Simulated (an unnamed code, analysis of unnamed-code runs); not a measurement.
## V_O in Na2WO4 (Fd-3m), charge +1

One charge state (+1) of a vacancy in Na2WO4 (Fd-3m), run in a cell of 56 host atoms with 1 O taken out.

Method: plane-wave PAW DFT, r2SCAN; relaxation and single points of a defect supercell at fixed charge in a uniform background, in the unnamed code.

## Step 1: The starting structure

The cell holds 55 atoms: 16 Na, 8 W and 31 O. Its edges and angles: a = 9.089 Å, b = 9.089 Å, c = 9.089 Å, α = 90.0°, β = 90.0°, γ = 90.0°. It derives from Na2WO4 (space group Fd-3m). Nearest the centre at fractional (0.387, 0.387, 0.387): W24 at 1.78 Å, Na1 at 2.38 Å, Na9 at 2.38 Å, Na5 at 2.38 Å, O42 at 2.91 Å, O52 at 2.91 Å, O47 at 2.91 Å, O25 at 3.22 Å. The cell carries charge +1.

Screening for the image-charge correction: ε∞ = 2.87, ε0 = 6.09, from a response run on this crystal (DFPT, PBEsol) at that run's own cell.

The cell's shortest repeat is 9.1 Å.

Spin is on, and the cell's moment is fixed at 1 μB.

## Step 2: Relaxation, r2SCAN

Each atom starts 0.05 Å or so off its site in a random direction: a symmetric start keeps its symmetry, and would miss off-centre moves and Jahn–Teller distortions. Forces are taken at the zone centre alone. The cell holds 1 electron fewer than the neutral one, with a uniform background that keeps it neutral on the whole. The electron count is odd, so at least one spin is unpaired; this run locks the moment at 1 μB.

File qp1_M1.relax_smeared/input.yaml:

```yaml
crystal:
  lattice:
    - [9.08874168, 0.0, 0.0]
    - [0.0, 9.08874168, 0.0]
    - [0.0, 0.0, 9.08874168]
  atoms:
    - { symbol: Na, position: [0.125, 0.375, 0.375] }
    - { symbol: Na, position: [0.125, 0.875, 0.875] }
    - { symbol: Na, position: [0.625, 0.375, 0.875] }
    - { symbol: Na, position: [0.625, 0.875, 0.375] }
    - { symbol: Na, position: [0.375, 0.125, 0.375] }
    - { symbol: Na, position: [0.375, 0.625, 0.875] }
    - { symbol: Na, position: [0.875, 0.125, 0.875] }
    - { symbol: Na, position: [0.875, 0.625, 0.375] }
    - { symbol: Na, position: [0.375, 0.375, 0.125] }
    - { symbol: Na, position: [0.375, 0.875, 0.625] }
    - { symbol: Na, position: [0.875, 0.375, 0.625] }
    - { symbol: Na, position: [0.875, 0.875, 0.125] }
    - { symbol: Na, position: [0.125, 0.125, 0.125] }
    - { symbol: Na, position: [0.125, 0.625, 0.625] }
    - { symbol: Na, position: [0.625, 0.125, 0.625] }
    - { symbol: Na, position: [0.625, 0.625, 0.125] }
    - { symbol: W, position: [0.25, 0.25, 0.75] }
    - { symbol: W, position: [0.25, 0.75, 0.25] }
    - { symbol: W, position: [0.75, 0.25, 0.25] }
    - { symbol: W, position: [0.75, 0.75, 0.75] }
    - { symbol: W, position: [0.0, 0.0, 0.5] }
    - { symbol: W, position: [0.0, 0.5, 0.0] }
    - { symbol: W, position: [0.5, 0.0, 0.0] }
    - { symbol: W, position: [0.5, 0.5, 0.5] }
    - { symbol: O, position: [0.36334559, 0.13665441, 0.63665441] }
    - { symbol: O, position: [0.36334559, 0.63665441, 0.13665441] }
    - { symbol: O, position: [0.86334559, 0.13665441, 0.13665441] }
    - { symbol: O, position: [0.86334559, 0.63665441, 0.63665441] }
    - { symbol: O, position: [0.13665441, 0.36334559, 0.63665441] }
    - { symbol: O, position: [0.13665441, 0.86334559, 0.13665441] }
    - { symbol: O, position: [0.63665441, 0.36334559, 0.13665441] }
    - { symbol: O, position: [0.63665441, 0.86334559, 0.63665441] }
    - { symbol: O, position: [0.13665441, 0.13665441, 0.86334559] }
    - { symbol: O, position: [0.13665441, 0.63665441, 0.36334559] }
    - { symbol: O, position: [0.63665441, 0.13665441, 0.36334559] }
    - { symbol: O, position: [0.63665441, 0.63665441, 0.86334559] }
    - { symbol: O, position: [0.36334559, 0.36334559, 0.86334559] }
    - { symbol: O, position: [0.36334559, 0.86334559, 0.36334559] }
    - { symbol: O, position: [0.86334559, 0.36334559, 0.36334559] }
    - { symbol: O, position: [0.86334559, 0.86334559, 0.86334559] }
    - { symbol: O, position: [0.38665441, 0.11334559, 0.11334559] }
    - { symbol: O, position: [0.38665441, 0.61334559, 0.61334559] }
    - { symbol: O, position: [0.88665441, 0.11334559, 0.61334559] }
    - { symbol: O, position: [0.88665441, 0.61334559, 0.11334559] }
    - { symbol: O, position: [0.11334559, 0.38665441, 0.11334559] }
    - { symbol: O, position: [0.11334559, 0.88665441, 0.61334559] }
    - { symbol: O, position: [0.61334559, 0.38665441, 0.61334559] }
    - { symbol: O, position: [0.61334559, 0.88665441, 0.11334559] }
    - { symbol: O, position: [0.11334559, 0.11334559, 0.38665441] }
    - { symbol: O, position: [0.11334559, 0.61334559, 0.88665441] }
    - { symbol: O, position: [0.61334559, 0.11334559, 0.88665441] }
    - { symbol: O, position: [0.61334559, 0.61334559, 0.38665441] }
    - { symbol: O, position: [0.38665441, 0.38665441, 0.38665441] }
    - { symbol: O, position: [0.38665441, 0.88665441, 0.88665441] }
    - { symbol: O, position: [0.88665441, 0.38665441, 0.88665441] }
    - { symbol: O, position: [0.88665441, 0.88665441, 0.38665441] }
  supercell: [1, 1, 1]
  defects: [{ vacancy: 52 }]
total_charge: 1
basis:
  ecutwfc: 500
  xc_grid: 2
hamiltonian:
  xc: r2scan
kpoints:
  mp_grid: { grid: [1, 1, 1] }
magnetization:
  spin_polarized: true
  initial_magnetization: 1
  spin_locking: { lock_magnetization: hard }
scf:
  occupations: { method: fermi_dirac, width: 0.01 }
  max_iter: 60
output:
  forces: true
  charged_corrections: { epsilon: 2.87, static_epsilon: 6.09 }
relax:
  f_tol: 0.01
  max_steps: 80
  random_displacement: { amplitude: 0.05, seed: 7 }
checkpoint:
  write: "../qp1_M1.relax_smeared.run"
  compress: false
  write_wavefunctions: true
  write_every: 100000
```

Started as:

```
> dft run input.yaml --threads 4 --pin off --max-ram 7536MiB --backend cpu --events-out ev --progress --plain --runs-dir out
```

Numbers of over 12 decimals in the logs are rounded to 6 here.

What it wrote:

```text
[... repeated set-up lines and file paths are left out, and long positions are rounded to six places ...]
Warning: This run holds its total moment fixed (magnetization.spin_locking.lock_magnetization: hard) and mixes its density by anderson or broyden (scf.mixing.algorithm, typed or taken by auto). [...]
Engine: dft, x86_64-unknown-linux-gnu
Pseudopotentials: kind: paw
Pseudopotential: Na, paw, valence charge 9, recommended cutoff 500 eV (meta_gga), Na.paw
Pseudopotential: W, paw, valence charge 14, recommended cutoff 500 eV (meta_gga), W.paw
Pseudopotential: O, paw, valence charge 6, recommended cutoff 500 eV (meta_gga), O.paw
Functional definition: r2SCAN
  parameter k0 = 0.174
  parameter k1 = 0.065
  parameter a1 = 4.9479
  exchange = r2scan_x(k0 = k0, k1 = k1, a1 = a1)
  correlation = r2scan_c
Crystal: 55 atoms, lattice volume = 750.778 Å³
Basis set: ecut = 500 eV, 19093 PW (Γ), exchange–correlation on 144×144×144 points (8 copies of the dense FFT grid, shifted against one another)
Bands: 276, of which v1, the nominal top of the filled ones, is band 221 counted from 1 (220 counted from 0)
Symmetry: 1 space group operations
k-points: 1
Non-local potential: Na, projectors of the file, l = 0: 3, l = 1: 2, l = 2: 1
Non-local potential: W, projectors of the file, l = 0: 3, l = 1: 2, l = 2: 2, l = 3: 1
Non-local potential: O, projectors of the file, l = 0: 2, l = 1: 2, l = 2: 1
PAW form: soft (Blöchl's): semilocal exchange-correlation on the pseudo side does not see the compensation charge
PAW frozen core: Na, regenerated for the run's functional (the file was generated under x = pbe(κ = 0.804, μ = 0.219515), c = pbe(β = 0.066725))
PAW frozen core: W, regenerated for the run's functional (the file was generated under x = pbe(κ = 0.804, μ = 0.219515), c = pbe(β = 0.066725))
PAW frozen core: O, regenerated for the run's functional (the file was generated under x = pbe(κ = 0.804, μ = 0.219515), c = pbe(β = 0.066725))
PAW one-centre angular grid: Na, 302 points (default); XC on 339 of its mesh's 2595 points in the sphere
PAW one-centre angular grid: W, 590 points (default); XC on 160 Gauss nodes
PAW one-centre angular grid: O, 302 points (default); XC on 160 Gauss nodes
Initial density: superposition of atomic densities (chi_scale 0.1, normalization cell, long waves kept (reshape's long-wave potential 0.29 eV rms))
Starting moments: Σ|m| = 1 μB on 55 of 55 sites
Initial wavefunctions: pseudopotential atomic-orbital guess
Functional: x = r2scan, c = r2scan; τ floored in thin density (d = 2e-4 eV/Å³)
SCF iter   1: F=—  HF=-124618.886315 eV  |F-HF|=—  |Δ(HF+E_count)|=         —  Δρ=4.85e-2 (↑4.82e-2 ↓4.85e-2)  dr2=9.83e1  dr2_τ=6.36e-1  dr2_m=4.97e-2  M=1.000 μB ∫|m|=1.021 μB  β_m=1.00  ethr=3.10e-3  ⟨swp⟩=6.0  Hψ=1770  notcnv=0  defer=35
preconditioner: auto → Resta (q_TF=auto, 2.497 Å⁻¹)  ε∞=3.9  [insulator: Δε(μ)=0.417 eV  Ē_g=12.546 eV  σ=0.010 eV  W_gap=1.00  n_scr=202 (ndim 8)  ℏωp=21.4 eV  f_vac=0.000  D(μ)=0.00/eV (n_scr^D=0)  ε∞_Penn≈3.9]
spin=Collinear: Resta preconditioning applied to the charge; magnetization (m = ρ↑ − ρ↓) channel mixes plain (no charge-response kernel on spin).
SCF iter   2: F=—  HF=-124640.873523 eV  |F-HF|=—  |Δ(HF+E_count)|=    2.20e1  Δρ=3.24e-2 (↑3.22e-2 ↓3.24e-2)  dr2=4.78e1  dr2_τ=2.89e-1  dr2_m=1.17e-2  M=1.000 μB ∫|m|=1.089 μB  β_m=1.00  ethr=3.10e-3  ⟨swp⟩=3.0  Hψ=1077  notcnv=0  defer=102  κ⁻¹=1.0e0(r=1)
SCF iter   3: F=—  HF=-124670.307807 eV  |F-HF|=—  |Δ(HF+E_count)|=    2.94e1  Δρ=1.20e-2 (↑1.20e-2 ↓1.18e-2)  dr2=6.33e0  dr2_τ=1.92e-1  dr2_m=1.04e-2  M=1.000 μB ∫|m|=1.126 μB  β_m=1.00  ethr=3.10e-3  ⟨swp⟩=4.0  Hψ=1048  notcnv=0  defer=99  κ⁻¹=3.9e-2(r=2)
SCF iter   4: F=—  HF=-124671.222758 eV  |F-HF|=—  |Δ(HF+E_count)|=   9.15e-1  Δρ=9.69e-3 (↑9.68e-3 ↓9.69e-3)  dr2=2.01e0  dr2_τ=2.98e-2  dr2_m=6.63e-4  M=1.000 μB ∫|m|=1.070 μB  β_m=1.00  ethr=1.43e-3  ⟨swp⟩=2.5  Hψ=838  notcnv=0  defer=100  κ⁻¹=1.3e-2(r=3)
SCF iter   5: F=—  HF=-124671.550716 eV  |F-HF|=—  |Δ(HF+E_count)|=   3.28e-1  Δρ=3.63e-3 (↑3.62e-3 ↓3.63e-3)  dr2=4.50e-1  dr2_τ=5.22e-3  dr2_m=1.43e-3  M=1.000 μB ∫|m|=1.061 μB  β_m=1.00  ethr=4.56e-4  ⟨swp⟩=2.5  Hψ=991  notcnv=0  defer=100  κ⁻¹=3.8e-3(r=4)
SCF iter   6: F=—  HF=-124671.886391 eV  |F-HF|=—  |Δ(HF+E_count)|=   3.36e-1  Δρ=1.92e-3 (↑1.92e-3 ↓1.87e-3)  dr2=1.38e-1  dr2_τ=1.00e-3  dr2_m=1.76e-4  M=1.000 μB ∫|m|=1.076 μB  β_m=1.00  ethr=1.02e-4  ⟨swp⟩=3.0  Hψ=964  notcnv=0  defer=100  κ⁻¹=7.5e-4(r=5)
SCF iter   7: F=—  HF=-124671.924970 eV  |F-HF|=—  |Δ(HF+E_count)|=         —  Δρ=7.79e-4 (↑7.44e-4 ↓7.79e-4)  dr2=1.27e-2  dr2_τ=2.48e-4  dr2_m=1.49e-4  M=1.000 μB ∫|m|=1.101 μB  β_m=1.00  ethr=3.12e-5  ⟨swp⟩=3.5  Hψ=1008  notcnv=0  defer=100  κ⁻¹=7.5e-4(r=5)
SCF iter   8: F=—  HF=-124671.923774 eV  |F-HF|=—  |Δ(HF+E_count)|=   1.20e-3  Δρ=5.50e-4 (↑5.45e-4 ↓5.50e-4)  dr2=5.64e-3  dr2_τ=1.37e-4  dr2_m=1.96e-5  M=1.000 μB ∫|m|=1.101 μB  β_m=1.00  ethr=2.88e-6  ⟨swp⟩=2.0  Hψ=617  notcnv=0  defer=100  κ⁻¹=3.5e-5(r=6)
SCF iter   9: F=—  HF=-124671.929521 eV  |F-HF|=—  |Δ(HF+E_count)|=   5.75e-3  Δρ=2.03e-4 (↑2.03e-4 ↓1.99e-4)  dr2=8.06e-4  dr2_τ=2.36e-5  dr2_m=1.34e-5  M=1.000 μB ∫|m|=1.098 μB  β_m=1.00  ethr=1.28e-6  ⟨swp⟩=2.0  Hψ=1004  notcnv=0  defer=100  κ⁻¹=5.1e-6(r=7)
SCF iter  10: F=—  HF=-124671.930852 eV  |F-HF|=—  |Δ(HF+E_count)|=   1.33e-3  Δρ=9.44e-5 (↑9.44e-5 ↓9.27e-5)  dr2=2.11e-4  dr2_τ=5.37e-6  dr2_m=1.08e-6  M=1.000 μB ∫|m|=1.096 μB  β_m=1.00  ethr=1.83e-7  ⟨swp⟩=2.0  Hψ=1002  notcnv=0  defer=100  κ⁻¹=8.1e-7(r=8)
SCF iter  11: F=—  HF=-124671.931080 eV  |F-HF|=—  |Δ(HF+E_count)|=   2.28e-4  Δρ=3.82e-5 (↑3.69e-5 ↓3.82e-5)  dr2=3.38e-5  dr2_τ=7.50e-7  dr2_m=9.74e-7  M=1.000 μB ∫|m|=1.096 μB  β_m=1.00  ethr=4.78e-8  ⟨swp⟩=2.0  Hψ=1000  notcnv=0  defer=100  κ⁻¹=2.8e-7(r=8)
SCF iter  12: F=—  HF=-124671.931141 eV  |F-HF|=—  |Δ(HF+E_count)|=   6.12e-5  Δρ=1.63e-5 (↑1.61e-5 ↓1.63e-5)  dr2=6.69e-6  dr2_τ=1.27e-7  dr2_m=1.70e-7  M=1.000 μB ∫|m|=1.097 μB  β_m=1.00  ethr=7.66e-9  ⟨swp⟩=2.0  Hψ=943  notcnv=0  defer=100  κ⁻¹=6.6e-7(r=8)
SCF iter  13: F=—  HF=-124671.931145 eV  |F-HF|=—  |Δ(HF+E_count)|=   3.84e-6  Δρ=9.39e-6 (↑9.28e-6 ↓9.39e-6)  dr2=2.34e-6  dr2_τ=4.73e-8  dr2_m=1.42e-8  M=1.000 μB ∫|m|=1.097 μB  β_m=1.00  ethr=1.52e-9  ⟨swp⟩=2.0  Hψ=974  notcnv=0  defer=100  κ⁻¹=5.4e-7(r=8)
SCF iter  14: F=—  HF=-124671.931149 eV  |F-HF|=—  |Δ(HF+E_count)|=   4.63e-6  Δρ=4.66e-6 (↑3.90e-6 ↓4.66e-6)  dr2=5.07e-7  dr2_τ=9.81e-9  dr2_m=1.80e-8  M=1.000 μB ∫|m|=1.097 μB  β_m=1.00  ethr=5.30e-10  ⟨swp⟩=2.0  Hψ=1555  notcnv=0  κ⁻¹=6.8e-7(r=8)
[...]
[... the SCF cycles and remarks between the steps are left out from here to the last step ...]
relax step   2: F+E_penalty+E_count = -124673.64743242 eV  Δ(F+E_penalty+E_count) = -1.716e0 eV  max|allowed force component| = 5.524e-1 eV/Å  Δτ_max = 0.1946 Å  (10 SCF iters, dr2 threshold 1.00e-4 eV, accepted)
relax step   3: F+E_penalty+E_count = -124673.82748001 eV  Δ(F+E_penalty+E_count) = -1.800e-1 eV  max|allowed force component| = 2.201e-1 eV/Å  Δτ_max = 0.1019 Å  (8 SCF iters, dr2 threshold 1.91e-5 eV, accepted)
relax step   4: F+E_penalty+E_count = -124673.86841648 eV  Δ(F+E_penalty+E_count) = -4.094e-2 eV  max|allowed force component| = 7.416e-2 eV/Å  Δτ_max = 0.0484 Å  (9 SCF iters, dr2 threshold 3.03e-6 eV, accepted)
relax step   5: F+E_penalty+E_count = -124673.87352563 eV  Δ(F+E_penalty+E_count) = -5.109e-3 eV  max|allowed force component| = 5.198e-3 eV/Å  Δτ_max = 0.0232 Å  (9 SCF iters, dr2 threshold 6.24e-7 eV, accepted)
iter 1 solved again at ethr=1.50e-11 eV; its pass at ethr=3.10e-3 eV (dr2=6.63e-8 eV) is discarded
SCF iter   1: F=—  HF=-124673.873526 eV  |F-HF|=—  |Δ(HF+E_count)|=         —  Δρ=1.68e-6 (↑1.49e-6 ↓1.68e-6)  dr2=7.34e-8  dr2_τ=1.30e-9  dr2_m=1.87e-9  M=1.000 μB ∫|m|=1.144 μB  β_m=1.00  ethr=1.50e-11  ⟨swp⟩=2.0  Hψ=1760  notcnv=0  defer=102
SCF iter   2: F=—  HF=-124673.873526 eV  |F-HF|=—  |Δ(HF+E_count)|=   1.72e-8  Δρ=1.17e-6 (↑1.14e-6 ↓1.17e-6)  dr2=4.06e-8  dr2_τ=7.29e-10  dr2_m=3.38e-10  M=1.000 μB ∫|m|=1.144 μB  β_m=1.00  ethr=1.50e-11  ⟨swp⟩=2.0  Hψ=920  notcnv=0  defer=102  κ⁻¹=1.0e0(r=1)
SCF iter   3: F=-124673.873526 eV  HF=-124673.873526 eV  |F-HF|=6.37e-9  |Δ(HF+E_count)|=   3.92e-8  Δρ=8.08e-7 (↑8.08e-7 ↓7.83e-7)  dr2=3.08e-8  dr2_τ=3.75e-10  dr2_m=2.97e-11  M=1.000 μB ∫|m|=1.144 μB  ethr=9.20e-12  ⟨swp⟩=1.0  Hψ=1470  notcnv=0
SCF 6 converged in 3 iterations: F = -124673.873526 eV  dr2 = 3.08e-8
relax step   6: F+E_penalty+E_count = -124673.87352572 eV  Δ(F+E_penalty+E_count) = -8.440e-8 eV  max|allowed force component| = 5.255e-3 eV/Å  Δτ_max = 0.0000 Å  (3 SCF iters, accepted)
NSCF: frozen V_eff on 1 k-points
the band table was solved once a step of the walk had ended and its energy, with any forces and stress, was formed, with the checks that follow a solve (2093 applications of the Hamiltonian). They found nothing against the state; [...]
iter 1 solved again at ethr=3.40e-12 eV; its pass at ethr=3.10e-3 eV (dr2=1.50e-8 eV) is discarded
SCF iter   1: F=—  HF=-124673.873526 eV  |F-HF|=—  |Δ(HF+E_count)|=         —  Δρ=5.98e-7 (↑5.90e-7 ↓5.98e-7)  dr2=1.60e-8  dr2_τ=2.99e-10  dr2_m=3.39e-11  M=1.000 μB ∫|m|=1.144 μB  β_m=1.00  ethr=3.40e-12  ⟨swp⟩=2.0  Hψ=1759  notcnv=0
SCF iter   2: F=-124673.873526 eV  HF=-124673.873526 eV  |F-HF|=1.83e-9  |Δ(HF+E_count)|=   6.32e-9  Δρ=6.10e-7 (↑6.10e-7 ↓5.91e-7)  dr2=1.78e-8  dr2_τ=1.26e-10  dr2_m=4.34e-12  M=1.000 μB ∫|m|=1.144 μB  ethr=3.40e-12  ⟨swp⟩=1.0  Hψ=1361  notcnv=0
SCF 7 converged in 2 iterations: F = -124673.873526 eV  dr2 = 1.78e-8
NSCF: frozen V_eff on 1 k-points
the band table was solved once a step of the walk had ended and its energy, with any forces and stress, was formed, with the checks that follow a solve (1615 applications of the Hamiltonian). They found nothing against the state; [...]
SCF converged after 2 iterations
Stability not checked: this state was not tested for a lower state beside it, because the mixer in use, unlike msr1, does not test its closes by its own steps (another_mixer; see scf.mixing.algorithm and scf.lower_state_search)
Magnetization: 1.0000 μB (221.0000 up, 220.0000 down)
Absolute magnetization: 1.1463 μB (∫|ρ↑−ρ↓|, with the PAW one-centre terms)
Spin contamination: 0.0048 ħ² per cell (⟨S²⟩ above its minimum at these occupations)
Per-site moments (μB) at R_I (Å): [(0.00027798, 0.939097), (-1.4749272665831685e-5, 0.975319), (6.830889716714095e-5, 0.971214), [... 52 left out ...]
Free energy (F): -124673.873526 eV
Harris-Foulkes:  -124673.873526 eV  (|F-HF|=1.83e-9)
Internal energy: -124673.873526 eV  (E = F + TS)
E sigma→0 (E₀):  -124673.873526 eV
Fermi energy:    5.906511 (↑ 6.520202, ↓ 5.512054) eV
--- Per-component energies (eV) ---
  E_band       = -6251.175465
  E_kinetic    = 10966.799315
  E_local      = -40437.652707  (includes V_loc(G=0)·N_el)
  E_nonlocal   = 3327.375729
  E_hartree    = 14376.075985
  E_xc         = -4839.662490
  E_vxc        = -6225.046504  (∫ρ·V_xc dr)
  E_paw        = -77978.672287  (= ΣΔE_a)
  E_vpaw       = -3040.167979  (= ΣTr[D̂ρ^β])
  E_aug_tail   = 0.030378  (compensation charges beyond the density's cutoff)
  E_vtau       = 405.335279  (kinetic-family band-sum trace: ∫τ·v_τ [+ j·A + Jᵃ·Aᵃ] dr)
  E_ewald      = -30082.053414
  E_core_change = -6.114035  (= ΣΔE_core)
  E_smearing   = -0.000000  (= −TS)
  E_closure    = 0.000000  (closes the sum)
  E_deformation_potential = 14.201599  (in the stress; not in F)
  Σ components = -124673.873526   (vs F -124673.873526, Δ=0.00e0)
--- Forces (eV/Å), atoms counted from 1 ---
  atom   1  Na    -0.00099387     0.00004727    -0.00034836
  atom   2  Na    -0.00032976    -0.00149500    -0.00050304
  [... 2 atoms left out ...]
  atom   5  Na     0.00068769     0.00027357     0.00120684
  [... 3 atoms left out ...]
  atom   9  Na     0.00032283    -0.00016916     0.00001985
  [... 14 atoms left out ...]
  atom  24  W     -0.00063757     0.00040582    -0.00102275
  atom  25  O     -0.00163103     0.00088161    -0.00112030
  atom  26  O     -0.00196630    -0.00185157     0.00047107
  [... 7 atoms left out ...]
  atom  34  O      0.00028035    -0.00061507    -0.00206603
  [... 7 atoms left out ...]
  atom  42  O      0.00194566     0.00286134     0.00322374
  [... 4 atoms left out ...]
  atom  47  O      0.00313181     0.00218316     0.00392962
  [... 4 atoms left out ...]
  atom  52  O      0.00408193     0.00384363     0.00110633
  [... 3 atoms left out ...]
  max |Σ_I F_I| component: 1.27e-3 eV/Å
--- Charged-cell corrections in eV (Makov–Payne, q = +1.000 e, ε = 6.090) ---
  F (periodic)     = -124673.873526  (uncorrected; the corrections below are reported, never added to it)
  E_corr1          = +0.369067  (monopole, q²α_M/2εL)
  F Makov-Payne    = -124673.504458  (F + E_corr1; no measured alignment; for a localised charge, not one spread in a band: unchecked)
  no potential alignment in this run, which stands beside a crystal: run the host's input off dft write-host-input, and read the two finished runs by dft place-levels (neither reads a slab, a wire or a sheet, whose cell leaves a vacuum)
--- Band table (eV) ---
  k-point 0 ↑: bands = ["-71.2894", "-70.6793", "-70.6793", "-70.6790", [... 268 left out ...] "14.8513", "14.9590", "15.0387", "15.0390"]
  k-point 0 ↓: bands = ["-71.0134", "-70.6798", "-70.6797", "-70.6795", [... 268 left out ...] "14.8650", "14.9829", "15.0479", "15.0480"]
--- Relaxed structure (6 steps of the walk, 6 accepted, 0 SCFs on fresh bases) ---
  F+E_penalty+E_count = -124673.87352572 eV   max|allowed force component| = 5.255e-3 eV/Å
  atoms:
    - { symbol: Na, position: [0.102468, 0.368671, 0.369165] }
    - { symbol: Na, position: [0.125412, 0.874017, 0.874417] }
    [... 2 atoms left out ...]
    - { symbol: Na, position: [0.369790, 0.101331, 0.369036] }
    [... 3 atoms left out ...]
    - { symbol: Na, position: [0.369857, 0.368676, 0.101742] }
    [... 14 atoms left out ...]
    - { symbol: W, position: [0.516645, 0.515465, 0.515998] }
    - { symbol: O, position: [0.367105, 0.140824, 0.624834] }
    - { symbol: O, position: [0.367166, 0.624450, 0.141326] }
    [... 7 atoms left out ...]
    - { symbol: O, position: [0.142029, 0.624416, 0.366495] }
    [... 7 atoms left out ...]
    - { symbol: O, position: [0.390138, 0.618505, 0.619022] }
    [... 4 atoms left out ...]
    - { symbol: O, position: [0.619696, 0.388931, 0.618982] }
    [... 4 atoms left out ...]
    - { symbol: O, position: [0.619638, 0.618472, 0.389445] }
    [... 3 atoms left out ...]
```

It took 89 s on 4 threads of Intel Xeon Platinum 8488C (Sapphire Rapids), shared host; peak memory 2.1 GiB.

Step by step:

```
step  energy less that of the first step (eV)  largest force component (eV/Å)
   1                                   0.0000                          4.5324
   2                                  -1.7163                          0.5524
   3                                  -1.8963                          0.2201
   4                                  -1.9373                          0.0742
   5                                  -1.9424                          0.0052
   6                                  -1.9424                          0.0053
```

The atoms that moved most (Å, from the sites as typed, ahead of the random displacement, the mean shift of all atoms taken out):

| atom | dx | dy | dz | length |
| --- | --- | --- | --- | --- |
| W24 | 0.147 | 0.146 | 0.147 | 0.254 |
| Na5 | -0.052 | -0.209 | -0.052 | 0.222 |
| Na9 | -0.051 | -0.052 | -0.209 | 0.222 |
| Na1 | -0.209 | -0.052 | -0.051 | 0.221 |
| O34 | 0.044 | -0.105 | 0.031 | 0.118 |
| O25 | 0.030 | 0.044 | -0.106 | 0.118 |
| O26 | 0.030 | -0.105 | 0.044 | 0.118 |
| O35 | -0.105 | 0.044 | 0.029 | 0.118 |

The largest force component ends at 0.0053 eV/Å, within the tolerance of 0.01 eV/Å. The energy fell by 1.94 eV, counted from the randomly displaced start.

Neighbours of the ideal centre at the end:

```
atom  distance (Å)
 W24         2.037
 Na1         2.593
 Na9         2.599
 Na5         2.603
 O42         2.984
 O52         2.987
 O47         2.991
 O34         3.106
 O29         3.109
 O26         3.110
 O25         3.116
 O31         3.119
 O35         3.121
```

[end of part 1 of 2]

[Logs are printed without paths, hosts, clocks, repeated set-up lines and the standing remarks that a program may print on its own settings, such as how far it seeks lower states.]

[Hosts, paths, dates, database ids (printed as entryN), source tags and the programs' standing remarks are cut or masked in the printed files.]

[A defect's name tells the site on which it was built; relaxed atoms can leave that site.]

[For some hosts the program warned that the k-mesh of the response run may be too coarse for force constants and the static dielectric constant; such warnings are not shown here.]
